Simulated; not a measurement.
# RbBr (Pm-3m): from the cell to its phonons, part 2 of 3

Wanted: phonon frequencies of RbBr (Pm-3m) and what follows from them.

DFT LDA, scalar-relativistic, plane waves, PAW; PAW set soft_1.

So far. Step 4 (Tight relaxation): The forces vanish by symmetry and the pressure is -0.006 GPa, within the tolerances set. The cell now holds 31.23 Å³/atom. The relaxed cell has a = 3.968 Å (conventional setting).

### Step 5. Linear response at the zone centre

The zone centre comes first: it holds the modes that light can see, as far as symmetry allows. The response to a homogeneous field gives the Born charges and the dielectric tensor.

input.yaml

```yaml
crystal:
  lattice:
    - [3.9678063062, 0.0, 0.0]
    - [0.0, 3.9678063062, 0.0]
    - [0.0, 0.0, 3.9678063062]
  atoms:
    - { symbol: Rb, position: [0.0, 0.0, 0.0] }
    - { symbol: Br, position: [0.5, 0.5, 0.5] }
kpoints:
  mp_grid: { grid: [8, 8, 8] }
hamiltonian:
  xc: lda
  pseudopotentials: { kind: paw, paw: { folder: soft_1 }, xc_functional: pbe }
scf:
  occupations: { method: fixed }
output:
  eigenvalues: true
phonons:
  method: dfpt
  dielectric: true
  rigid_motions: translations
```

Started as:

```
> dft run input.yaml --threads 4 --pin off --max-ram 10240MiB --backend cpu --events-out ev --progress --plain --runs-dir out
```

Numbers of over 12 decimals in the logs are rounded to 6 here.

The log of the run:

```text
[...]
Crystal: 2 atoms, lattice volume = 62.467 Å³
Basis set: ecut = 420 eV, 1213 PW (Γ), exchange–correlation on 54×54×54 points (8 copies of the dense FFT grid, shifted against one another)
Bands: 12, of which v1, the nominal top of the filled ones, is band 8 counted from 1 (7 counted from 0)
Symmetry: 48 space group operations
k-points: 75 of 512 (irreducible under 8 space group operations, time reversal used)
[...]
SCF iter   1: F=—  HF=-5868.726543 eV  |F-HF|=—  |Δ(HF+E_count)|=         —  Δρ=3.30e-2  dr2=1.36e0  ethr=3.10e-3  ⟨swp⟩=6.2  Hψ=5075  notcnv=0  defer=108
[...]
SCF iter   8: F=-5868.152734 eV  HF=-5868.152734 eV  |F-HF|=2.09e-11  |Δ(HF+E_count)|=   1.06e-9  Δρ=2.44e-7  dr2=3.26e-11  ethr=1.00e-12  ⟨swp⟩=9.8  Hψ=6493  notcnv=0
SCF 1 converged in 8 iterations: F = -5868.152734 eV  dr2 = 3.26e-11
[...]
DFPT response loops at Γ: preconditioner auto → none (the input reference at scf.mixing.eps_inf says where Resta's filter doesn't serve); β = 0.50; Broyden in place of MSR1
── the response to a field inside a basis, on 8×8×8 k-points: an SCF that follows is theirs, and a resumed run solves both again ──
Bands: 9, of which v1, the nominal top of the filled ones, is band 8 counted from 1 (7 counted from 0)
k-points: 20 of 512
[...]
Eigensolver: Dense (20 Hₖ)
SCF iter   1: F=—  HF=-5868.152215 eV  |F-HF|=—  |Δ(HF+E_count)|=         —  Δρ=4.77e-5  dr2=3.01e-7  ethr=1.00e-1
[...]
SCF iter   2: F=-5868.152216 eV  HF=-5868.152215 eV  |F-HF|=7.69e-8  |Δ(HF+E_count)|=   2.14e-7  Δρ=2.35e-5  dr2=6.87e-8  ethr=1.88e-9
SCF 1 converged in 2 iterations: F = -5868.152216 eV  dr2 = 6.87e-8
[...]
SCF converged after 8 iterations
Free energy (F): -5868.152734 eV
[...]
Internal energy: -5868.152734 eV  (E = F + TS)
E sigma→0 (E₀):  -5868.152734 eV
Fermi energy:    3.515087 eV
[...]
--- Band table (eV; the first three rows and the last of 75) ---
  k-point 0: bands = [... 4 lower, -5.3295, 3.3604, 3.3604, 3.3604, 7.6259, 8.6648, 8.6648, 13.6534]
  k-point 1: bands = [... 4 lower, -5.3181, 2.9586, 3.3396, 3.3396, 8.0855, 8.7947, 9.1004, 13.5533]
  k-point 2: bands = [... 4 lower, -5.2902, 2.2041, 3.2877, 3.2877, 9.0735, 9.1731, 10.1916, 13.4297]
  k-point 74: bands = [... 4 lower, -5.6567, 1.8131, 1.8131, 1.8131, 11.9045, 11.9045, 11.9045, 13.3002]
--- Phonons (Γ-DFPT): 2 representative perturbations + reference, on 75 of 512 k-points (Σ response iterations 6) ---
  k mesh reduced under 8 symmetry operations, with k and −k counted as one. Each operation leaves every solved perturbation unchanged. A smaller set is not considered because the run solves the response to a homogeneous field
  ASR residual: 7.651e-4 → 0.000e0 eV/Å²; symmetrization residual: 4.334e-6 eV/Å²
  ASR residual per site (eV/Å²): 7.65e-4 8.77e-5
  Γ frequencies (cm⁻¹): 0.00 0.00 0.00 88.58 88.58 88.58
  ε∞ (high-frequency dielectric tensor):
        3.166627    -0.000000     0.000000
       -0.000000     3.166627     0.000000
        0.000000     0.000000     3.166627
  ε⁰ (static dielectric tensor: ions relaxed, cell fixed):
        6.835608    -0.000000     0.000000
       -0.000000     6.835608    -0.000000
        0.000000    -0.000000     6.835608
  ε⁰ − ε∞ (ionic part):
        3.668981    -0.000000     0.000000
       -0.000000     3.668981    -0.000000
        0.000000    -0.000000     3.668981
  softest optical mode at Γ: 88.58 cm⁻¹; the repairs (sum rule, projections) moved no ω² at Γ by more than (1.59 cm⁻¹)²
  Born effective charges Z* (e; rows j = field, columns β = displacement):
    site 0:
         1.22850    0.00000    0.00000
        -0.00000    1.22850    0.00000
         0.00000    0.00000    1.22850
    site 1:
        -1.22850   -0.00000   -0.00000
         0.00000   -1.22850    0.00000
         0.00000    0.00000   -1.22850
  Z* charge neutrality: 1.553e-3 e pre-enforcement
  solved inside a basis spanned on kpoints, on 8×8×8 k-points, its susceptibility summed on 12×12×12: ε∞ is read to err by 7.2e-3, Z* by 1.1e-2 e (field_mesh: kpoints solves on kpoints); Z* is corrected for what the basis lacks
  optical modes at Γ without the LO–TO term, one row a degenerate level:
      ω (cm⁻¹)  modes    IR ((D/Å)²/amu)
         88.58      3             2.5294
  optical modes at Γ + LO–TO along q̂ = [1.0000, 0.0000, 0.0000]:
      ω (cm⁻¹)  modes    IR ((D/Å)²/amu)
         88.58      2             1.6863
        130.14      1             0.8431
  optical modes at Γ + LO–TO along q̂ = [0.0000, 1.0000, 0.0000]:
      ω (cm⁻¹)  modes    IR ((D/Å)²/amu)
         88.58      2             1.6863
        130.14      1             0.8431
  optical modes at Γ + LO–TO along q̂ = [0.0000, 0.0000, 1.0000]:
      ω (cm⁻¹)  modes    IR ((D/Å)²/amu)
         88.58      2             1.6863
        130.14      1             0.8431
```

Run time: 8.9 s. Hardware: 4 threads of Arm Neoverse V1, shared host; peak memory 0.51 GiB; 33 s of CPU time.

Reading the cycles: dr2 is the Hartree energy of the density residual (eV), the measure of convergence; HF is the Harris–Foulkes estimate of the energy, which meets the free energy F at convergence.

Numbers from this step:

| Item | Value |
| --- | --- |
| sum-rule residual before enforcement | 7.65e-4 eV/Å² |
| miss of the charge sum rule | 0.001553 e |
| estimated error of the dielectric tensor | 0.007161 |
| estimated error of the Born charges | 0.01052 e |
| point group | m-3m |
| highest optical mode at the zone centre (no LO-TO term) | 88.58 cm⁻¹ |
| lowest optical zone-centre mode | 88.58 cm⁻¹ |
| mean high-frequency dielectric constant | 3.167 |
| largest Born charge (third of the trace) | 1.228 e |
| mean static dielectric constant | 6.836 |
| top of the zone-centre spectrum with the field | 130.1 cm⁻¹ |

Without the LO-TO term. Patterns of degenerate modes are one choice out of their space. The modes at Γ (shares of kinetic energy by element, %):

| mode | frequency (cm⁻¹) | symmetry | Rb % | Br % |
| --- | --- | --- | --- | --- |
| 1 | 0.0 | acoustic | 52 | 48 |
| 2 | 0.0 | acoustic | 52 | 48 |
| 3 | 0.0 | acoustic | 52 | 48 |
| 4 | 88.6 | T1u | 48 | 52 |
| 5 | 88.6 | T1u | 48 | 52 |
| 6 | 88.6 | T1u | 48 | 52 |

Displacements in mode 5 (88.6 cm⁻¹), the largest set to 1:
```
Rb1  0.00  0.00 -0.93
Br2  0.00  0.00  1.00
```

Optical modes at the zone centre, without and with the macroscopic field of the longitudinal modes; each column is sorted by frequency, so a row need not hold one and the same mode. Modes with and without the field, by row:

| rank among optical modes | no field (cm⁻¹) | q along (1, 0, 0) (cm⁻¹) |
| --- | --- | --- |
| 1 | 88.6 | 88.6 |
| 2 | 88.6 | 88.6 |
| 3 | 88.6 | 130.1 |

Born charge (rows field, columns displacement) (e), principal values of the symmetric part by kind of site:

| atom | atoms with these values | low | middle | high | mean |
| --- | --- | --- | --- | --- | --- |
| Rb1 | 1 | 1.23 | 1.23 | 1.23 | 1.23 |
| Br2 | 1 | -1.23 | -1.23 | -1.23 | -1.23 |

In full for Br2:

```
-1.23  0.00  0.00
 0.00 -1.23  0.00
 0.00  0.00 -1.23
```

High-frequency dielectric tensor:

```
3.17 0.00 0.00
0.00 3.17 0.00
0.00 0.00 3.17
```

Static dielectric tensor (ions relaxed, fixed cell):

```
6.84 0.00 0.00
0.00 6.84 0.00
0.00 0.00 6.84
```

Transverse modes. Infrared lines, with heights relative to the strongest:

| position (cm⁻¹) | label | relative intensity |
| --- | --- | --- |
| 89 | T1u | 100 |

Before it was imposed, the acoustic sum rule was missed by 7.7e-4 eV/Å² and the charge sum rule by 0.0016 e. Small misses are needed for a sound result but don't prove that mesh and cutoff are converged. The lowest optical mode is real, 88.6 cm⁻¹.

### Step 6. Phonons on a q mesh

Stability and thermal properties need the whole zone. Linear response on a 4×4×4 q mesh gives force constants as far as a supercell of that size would, and the tensors from the zone-centre run are typed in so that the long-range dipole term is interpolated apart.

input.yaml, the sections that differ from step 5:

```yaml
phonons:
  method: dfpt
  qmesh: [4, 4, 4]
  temperatures: { t_max: 1000, t_step: 50 }
  qpath:
    path:
      - [[0.0, 0.0, 0.0], [0.0, 0.5, 0.0], [0.5, 0.5, 0.0], [0.0, 0.0, 0.0], [0.5, 0.5, 0.5], [0.0, 0.5, 0.0]]
      - [[0.5, 0.5, 0.5], [0.5, 0.5, 0.0]]
    npoints: 10
  non_analytic_term:
    high_frequency_dielectric_tensor: [[3.1666, 0.0, 0.0], [0.0, 3.1666, 0.0], [0.0, 0.0, 3.1666]]
    born_effective_charges:
      - { species: Rb, tensor: [[1.2285, 0.0, 0.0], [0.0, 1.2285, 0.0], [0.0, 0.0, 1.2285]] }
      - { species: Br, tensor: [[-1.2285, 0.0, 0.0], [0.0, -1.2285, 0.0], [0.0, 0.0, -1.2285]] }
    source: "zone-centre run at this cell"
# crystal, kpoints, hamiltonian, scf, output: as in step 5
```

The log of the run:

```text
[...]
Crystal: 2 atoms, lattice volume = 62.467 Å³
Basis set: ecut = 420 eV, 1213 PW (Γ), exchange–correlation on 54×54×54 points (8 copies of the dense FFT grid, shifted against one another)
Bands: 12, of which v1, the nominal top of the filled ones, is band 8 counted from 1 (7 counted from 0)
Symmetry: 48 space group operations
k-points: 35 of 512
[...]
SCF iter   1: F=—  HF=-5868.726556 eV  |F-HF|=—  |Δ(HF+E_count)|=         —  Δρ=3.30e-2  dr2=1.36e0  ethr=3.10e-3  ⟨swp⟩=6.2  Hψ=2376  notcnv=0  defer=48
[...]
SCF iter   9: F=-5868.152734 eV  HF=-5868.152734 eV  |F-HF|=1.82e-12  |Δ(HF+E_count)|=  1.09e-11  Δρ=1.87e-8  dr2=8.75e-14  ethr=1.00e-12  ⟨swp⟩=8.7  Hψ=2729  notcnv=0
SCF 1 converged in 9 iterations: F = -5868.152734 eV  dr2 = 8.75e-14
[...]
NSCF: frozen V_eff on 35 k-points
[...]
DFPT response loops at q = (0, 0, 0) (fractional): preconditioner auto → none (the input reference at scf.mixing.eps_inf says where Resta's filter doesn't serve); β = 0.50; Broyden in place of MSR1
[...]
SCF converged after 9 iterations
Free energy (F): -5868.152734 eV
[...]
Internal energy: -5868.152734 eV  (E = F + TS)
E sigma→0 (E₀):  -5868.152734 eV
Fermi energy:    3.515085 eV
[...]
--- Band table (eV; the first three rows and the last of 35) ---
  k-point 0: bands = [... 4 lower, -5.3295, 3.3604, 3.3604, 3.3604, 7.6259, 8.6648, 8.6648, 13.6534]
  k-point 1: bands = [... 4 lower, -5.3181, 2.9586, 3.3396, 3.3396, 8.0855, 8.7947, 9.1004, 13.5533]
  k-point 2: bands = [... 4 lower, -5.2902, 2.2041, 3.2877, 3.2877, 9.0735, 9.1731, 10.1916, 13.4297]
  k-point 34: bands = [... 4 lower, -5.6567, 1.8131, 1.8131, 1.8131, 11.9045, 11.9045, 11.9045, 13.3002]
--- Phonons (Γ-DFPT): 2 representative perturbations + reference (Σ response iterations 6) ---
  ASR residual: 2.939e-5 → 0.000e0 eV/Å²; symmetrization residual: 4.665e-6 eV/Å²
  ASR residual per site (eV/Å²): 2.94e-5 5.38e-6
  Γ frequencies (cm⁻¹): 0.00 0.00 0.00 88.58 88.58 88.58
--- Phonons (arbitrary-q DFPT): 10 irreducible q on the 4×4×4 mesh ---
  q = [0.0000, 0.0000, 0.0000] (star 1, of the zone-centre solve; hermiticity 7.83e-6, symmetrization 3.78e-13): -0.00 0.00 0.00 88.58 88.58 88.58
  q = [0.0000, 0.0000, 0.2500] (star 6, 4 solved perturbations in 640 linear systems a pass and spin channel, the states on 200 of 512 k-point pairs; hermiticity 3.33e-6, symmetrization 4.62e-14): 32.56 32.56 62.10 81.40 81.40 124.81
[...]
q = [0.0000, 0.2500, -0.5000] (star 12, 6 solved perturbations on 200 of 512 k-point pairs; hermiticity 6.03e-6, symmetrization 2.64e-14): 55.65 61.96 65.66 74.13 98.13 102.61
[...]
sum rule: each row above includes the acoustic sum rule's correction from the zone centre's row sums; it moved no ω² by more than (0.31 cm⁻¹)²
  mesh force constants: q→R imaginary residual 1.91e-18; ASR residual 2.939e-5 → 0.000e0 eV/Å²; symmetrization residual 2.665e-15 eV/Å²
  interpolated dispersion: 63 rows × 6 modes
  density of states and harmonic sums: on the 16×16×16 q-mesh, interpolated from the force constants of a 4×4×4 supercell (with the dipole–dipole term of supplied tensors)
  largest difference from the sums on the solved wave vectors: F 1.40e-2 eV, S 1.80e-5 and C_V 3.97e-6 eV/K
  zero-point energy: 0.028390 eV/cell   skipped modes (ω ≤ 0): 3   left out of the sums: 1.22e-4 of the cell's modes: C_V's classical limit lies that fraction below 3 k_B per atom; for a crystal, a wire or a layer, F and S can be off by more, and a phonons.interpolated_qmesh denser along its periods is the remedy for the sampling
```

Wall time 91 s (4 threads); peak memory 0.81 GiB; 6 min of CPU time.

Numbers from this step:

| Item | Value |
| --- | --- |
| sum-rule residual before enforcement | 2.94e-5 eV/Å² |
| lowest frequency on the path | 0 cm⁻¹ |
| highest frequency on the path or at a solved wavevector | 130.1 cm⁻¹ |
| mean frequency | 76.3 cm⁻¹ |
| Debye temperature (second moment) | 147 K |
| logarithmic mean frequency | 73.1 cm⁻¹ |
| lowest mode on the q mesh (acoustic modes at Γ apart) | 32.56 cm⁻¹ |
| zero-point energy per atom | 14.2 meV |
| heat capacity at 300 K | 24.64 J/(mol atoms K) |
| vibrational entropy at 300 K | 51.22 J/(mol atoms K) |

Frequencies (cm⁻¹) solved at each irreducible wavevector; negative means imaginary. Frequencies by wavevector, by row:

| q in reciprocal lattice units | star | mode 1 | mode 2 | mode 3 | mode 4 | mode 5 | mode 6 |
| --- | --- | --- | --- | --- | --- | --- | --- |
| 0 0 0 | 1 | 0 | 0 | 0 | 88.6 | 88.6 | 88.6 |
| 0 0 0.25 | 6 | 32.6 | 32.6 | 62.1 | 81.4 | 81.4 | 124.8 |
| 0 0 -0.5 | 3 | 57.6 | 57.6 | 64.8 | 64.8 | 103.8 | 104.6 |
| 0 0.25 0.25 | 12 | 40.9 | 48.4 | 75.1 | 77 | 97.3 | 104 |
| 0 0.25 -0.5 | 12 | 55.6 | 62 | 65.7 | 74.1 | 98.1 | 102.6 |
| 0 -0.5 -0.5 | 3 | 53.6 | 58.8 | 64.8 | 64.8 | 104.9 | 104.9 |
| 0.25 0.25 0.25 | 8 | 56.6 | 56.6 | 79.9 | 91.2 | 91.5 | 91.5 |
| 0.25 0.25 -0.5 | 12 | 64.2 | 69.5 | 71 | 80.7 | 93.8 | 99.7 |
| 0.25 -0.5 -0.5 | 6 | 68.5 | 70.7 | 70.7 | 79.5 | 100.1 | 100.1 |
| -0.5 -0.5 -0.5 | 1 | 79.7 | 79.7 | 79.7 | 92 | 92 | 92 |

Interpolated from a 4×4×4 q mesh, with the LO-TO term (at Γ the limit along the path; where Γ stands inside the path, tables give the limit on arrival). The phonon branches at the labelled points (cm⁻¹):

| point | branch 1 | branch 2 | branch 3 | branch 4 | branch 5 | branch 6 |
| --- | --- | --- | --- | --- | --- | --- |
| Γ | 0 | 0 | 0 | 89 | 89 | 130 |
| halfway | 33 | 33 | 62 | 81 | 81 | 125 |
| X | 58 | 58 | 65 | 65 | 104 | 105 |
| halfway | 56 | 62 | 66 | 74 | 98 | 103 |
| M | 54 | 59 | 65 | 65 | 105 | 105 |
| halfway | 41 | 48 | 75 | 77 | 97 | 104 |
| Γ | 0 | 0 | 0 | 89 | 89 | 130 |
| halfway | 57 | 57 | 80 | 91 | 92 | 92 |
| R | 80 | 80 | 80 | 92 | 92 | 92 |
| halfway | 64 | 70 | 71 | 81 | 94 | 100 |
| X | 58 | 58 | 65 | 65 | 104 | 105 |
| jump to R | 80 | 80 | 80 | 92 | 92 | 92 |
| halfway | 68 | 71 | 71 | 80 | 100 | 100 |
| M | 54 | 59 | 65 | 65 | 105 | 105 |

The phonon branches as a text plot (rows in cm⁻¹):

```
    127 |****                   ****
    122 |    *                 *    *
    117 |     *
    111 |      *              *      **
    106 |       ***  *****   *                         ***    ***
    100 |      *  ****   ****          *           ******   **
     95 |                 ******         *****  *******   **
     89 |**                     ***********   *****       **
     84 |  ** *           ***  **                  *        *
     79 |    *               **         ***  *****  **    *  *
     73 |    **   ***    *   *         *   **    ******    ***
     68 |      * *  *** * ***                     *******    ***
     62 |   *   ****** ***    *          **         **** *    ***
     57 |      ********** ***        ** *              ***     **
     51 |             *****    *
     46 |     *            ***         *
     41 |  * *               **     *
     35 |   *                 * *    **
     30 |                      *
     24 | *                    **   *
     19 |  *                    ** *
     14 |**                      * *
      8 |*                       *
      3 |                         *
         Γ      X      M          Γ            R        X|R     M
```

The phonon density of states has structure finer than the step of the table below, so its rows give means over 5 cm⁻¹, whole bins alone (the curve runs from 0.5 to 130 cm⁻¹). Peaks (cm⁻¹: height): 73.5: 0.135, 94.5: 0.118, 102.5: 0.149.

Tetrahedra on a 16×16×16 mesh, mean over bins of 1 cm-1. Interpolated from a 4×4×4 q mesh. Table of phonon density of states by wavenumber; means over each step:

| wavenumber (cm⁻¹) | phonon density of states (1/cm⁻¹/cell) |
| --- | --- |
| 5 | 1.5e-4 |
| 10 | 7.8e-4 |
| 15 | 0.00201 |
| 20 | 0.00404 |
| 25 | 0.00662 |
| 30 | 0.0102 |
| 35 | 0.0152 |
| 40 | 0.0219 |
| 45 | 0.0315 |
| 50 | 0.0471 |
| 55 | 0.0816 |
| 60 | 0.0839 |
| 65 | 0.108 |
| 70 | 0.118 |
| 75 | 0.117 |
| 80 | 0.0877 |
| 85 | 0.0706 |
| 90 | 0.0709 |
| 95 | 0.103 |
| 100 | 0.110 |
| 105 | 0.0611 |
| 110 | 0.0190 |
| 115 | 0.0134 |
| 120 | 0.00970 |
| 125 | 0.00628 |

Phonopy on the run's constants, 15x15x15 mesh, Gaussian sigma 2.0 cm-1. Interpolated from a 4×4×4 q mesh. Table of partial phonon density of states by wavenumber; read off at these points; values in 1/cm⁻¹/cell:

| wavenumber (cm⁻¹) | Br | Rb |
| --- | --- | --- |
| -5.0 | 2.0e-6 | 2.0e-6 |
| 0.0 | 8.0e-5 | 9.0e-5 |
| 5.0 | 6.0e-5 | 6.5e-5 |
| 10.0 | 4.7e-4 | 5.1e-4 |
| 15.0 | 0.00101 | 0.00110 |
| 20.0 | 0.002 | 0.00222 |
| 25.0 | 0.00298 | 0.00338 |
| 30.0 | 0.00488 | 0.00574 |
| 35.0 | 0.00717 | 0.00887 |
| 40.0 | 0.00915 | 0.0120 |
| 45.0 | 0.0130 | 0.0191 |
| 50.0 | 0.0171 | 0.0317 |
| 55.0 | 0.0190 | 0.0578 |
| 60.0 | 0.0268 | 0.0577 |
| 65.0 | 0.0478 | 0.0632 |
| 70.0 | 0.0577 | 0.0598 |
| 72.2 | 0.0588 | 0.0621 |
| 75.0 | 0.0562 | 0.0567 |
| 80.0 | 0.0455 | 0.0457 |
| 85.0 | 0.0381 | 0.0317 |
| 90.0 | 0.0477 | 0.0277 |
| 95.0 | 0.0597 | 0.0359 |
| 97.3 | 0.0647 | 0.0399 |
| 100.0 | 0.0736 | 0.0375 |
| 101.2 | 0.0750 | 0.0354 |
| 105.0 | 0.0406 | 0.0197 |
| 110.0 | 0.0108 | 0.00771 |
| 115.0 | 0.00737 | 0.00618 |
| 120.0 | 0.00507 | 0.00453 |
| 125.0 | 0.00340 | 0.00314 |
| 130.0 | 8.8e-4 | 8.2e-4 |
| 135.0 | 1.0e-5 | 1.0e-5 |
| 140.0 | 0 | 0 |

Second derivatives of the energy by pair, one row for each kind of neighbour of each atom listed. Each entry sums the pair over the periodic images of the supercell that the q mesh stands for, and in a polar crystal it holds the long-range dipole part too. Force constants by pair, by row:

| atom | neighbour | distance (Å) | third of the trace (eV/Å²) | along the pair's line (eV/Å²) |
| --- | --- | --- | --- | --- |
| Rb1 | itself | 0 | 1.765 | – |
| Rb1 | Br | 3.436 | -0.1946 | -0.3901 |
| Rb1 | Rb | 3.968 | -0.024 | -0.332 |
| Rb1 | Rb | 5.611 | -0.0024 | -0.0772 |
| Rb1 | Br | 6.58 | 0.0057 | 0.0544 |
| Rb1 | Rb | 6.872 | -0.0173 | -0.0618 |
| Br2 | itself | 0 | 2.009 | – |
| Br2 | Rb | 3.436 | -0.1946 | -0.3901 |
| Br2 | Br | 3.968 | -0.0682 | -0.3735 |
| Br2 | Br | 5.611 | -1.00e-4 | -0.0594 |
| Br2 | Rb | 6.58 | 0.0057 | 0.0544 |
| Br2 | Br | 6.872 | -0.016 | -0.0638 |

Harmonic thermodynamic functions per atom, from the density of states. Interpolated from a 4×4×4 q mesh. Thermodynamic functions, by row:

| T (K) | F_vib (meV/atom) | S (J/mol-atom/K) | C_V (J/mol-atom/K) |
| --- | --- | --- | --- |
| 0 | 14.2 | 0 | 0 |
| 50 | 12.27 | 11.03 | 16.86 |
| 100 | 2.69 | 24.96 | 22.45 |
| 200 | -32.51 | 41.29 | 24.28 |
| 300 | -80.78 | 51.22 | 24.64 |
| 400 | -137.7 | 58.33 | 24.77 |
| 500 | -201.2 | 63.87 | 24.83 |
| 600 | -269.8 | 68.4 | 24.87 |
| 700 | -342.7 | 72.23 | 24.89 |
| 800 | -419.3 | 75.55 | 24.9 |
| 900 | -499.2 | 78.49 | 24.91 |
| 1000 | -581.9 | 81.11 | 24.91 |

Harmonic mean-square displacement, third of the trace. Interpolated from a 4×4×4 q mesh. Mean square displacements, by row:

| T (K) | Rb1 U_eq (Å²) | Br2 U_eq (Å²) |
| --- | --- | --- |
| 0 | 0.00301 | 0.00289 |
| 100 | 0.00791 | 0.00709 |
| 300 | 0.02251 | 0.01994 |
| 600 | 0.04478 | 0.03964 |

Symmetry leaves 10 wavevectors to solve. The lowest mode among them, the acoustic zeros apart, lies at q = (0, 0, 0.25) and is real, 32.6 cm⁻¹.

(Part 2 of 3 ends here.)

[Logs are printed without paths, hosts, clocks, repeated set-up lines and the standing remarks that a program may print on its own settings, such as how far it seeks lower states.]

[Hosts, paths, dates, database ids (printed as entryN), source tags and the programs' standing remarks are cut or masked in the printed files.]
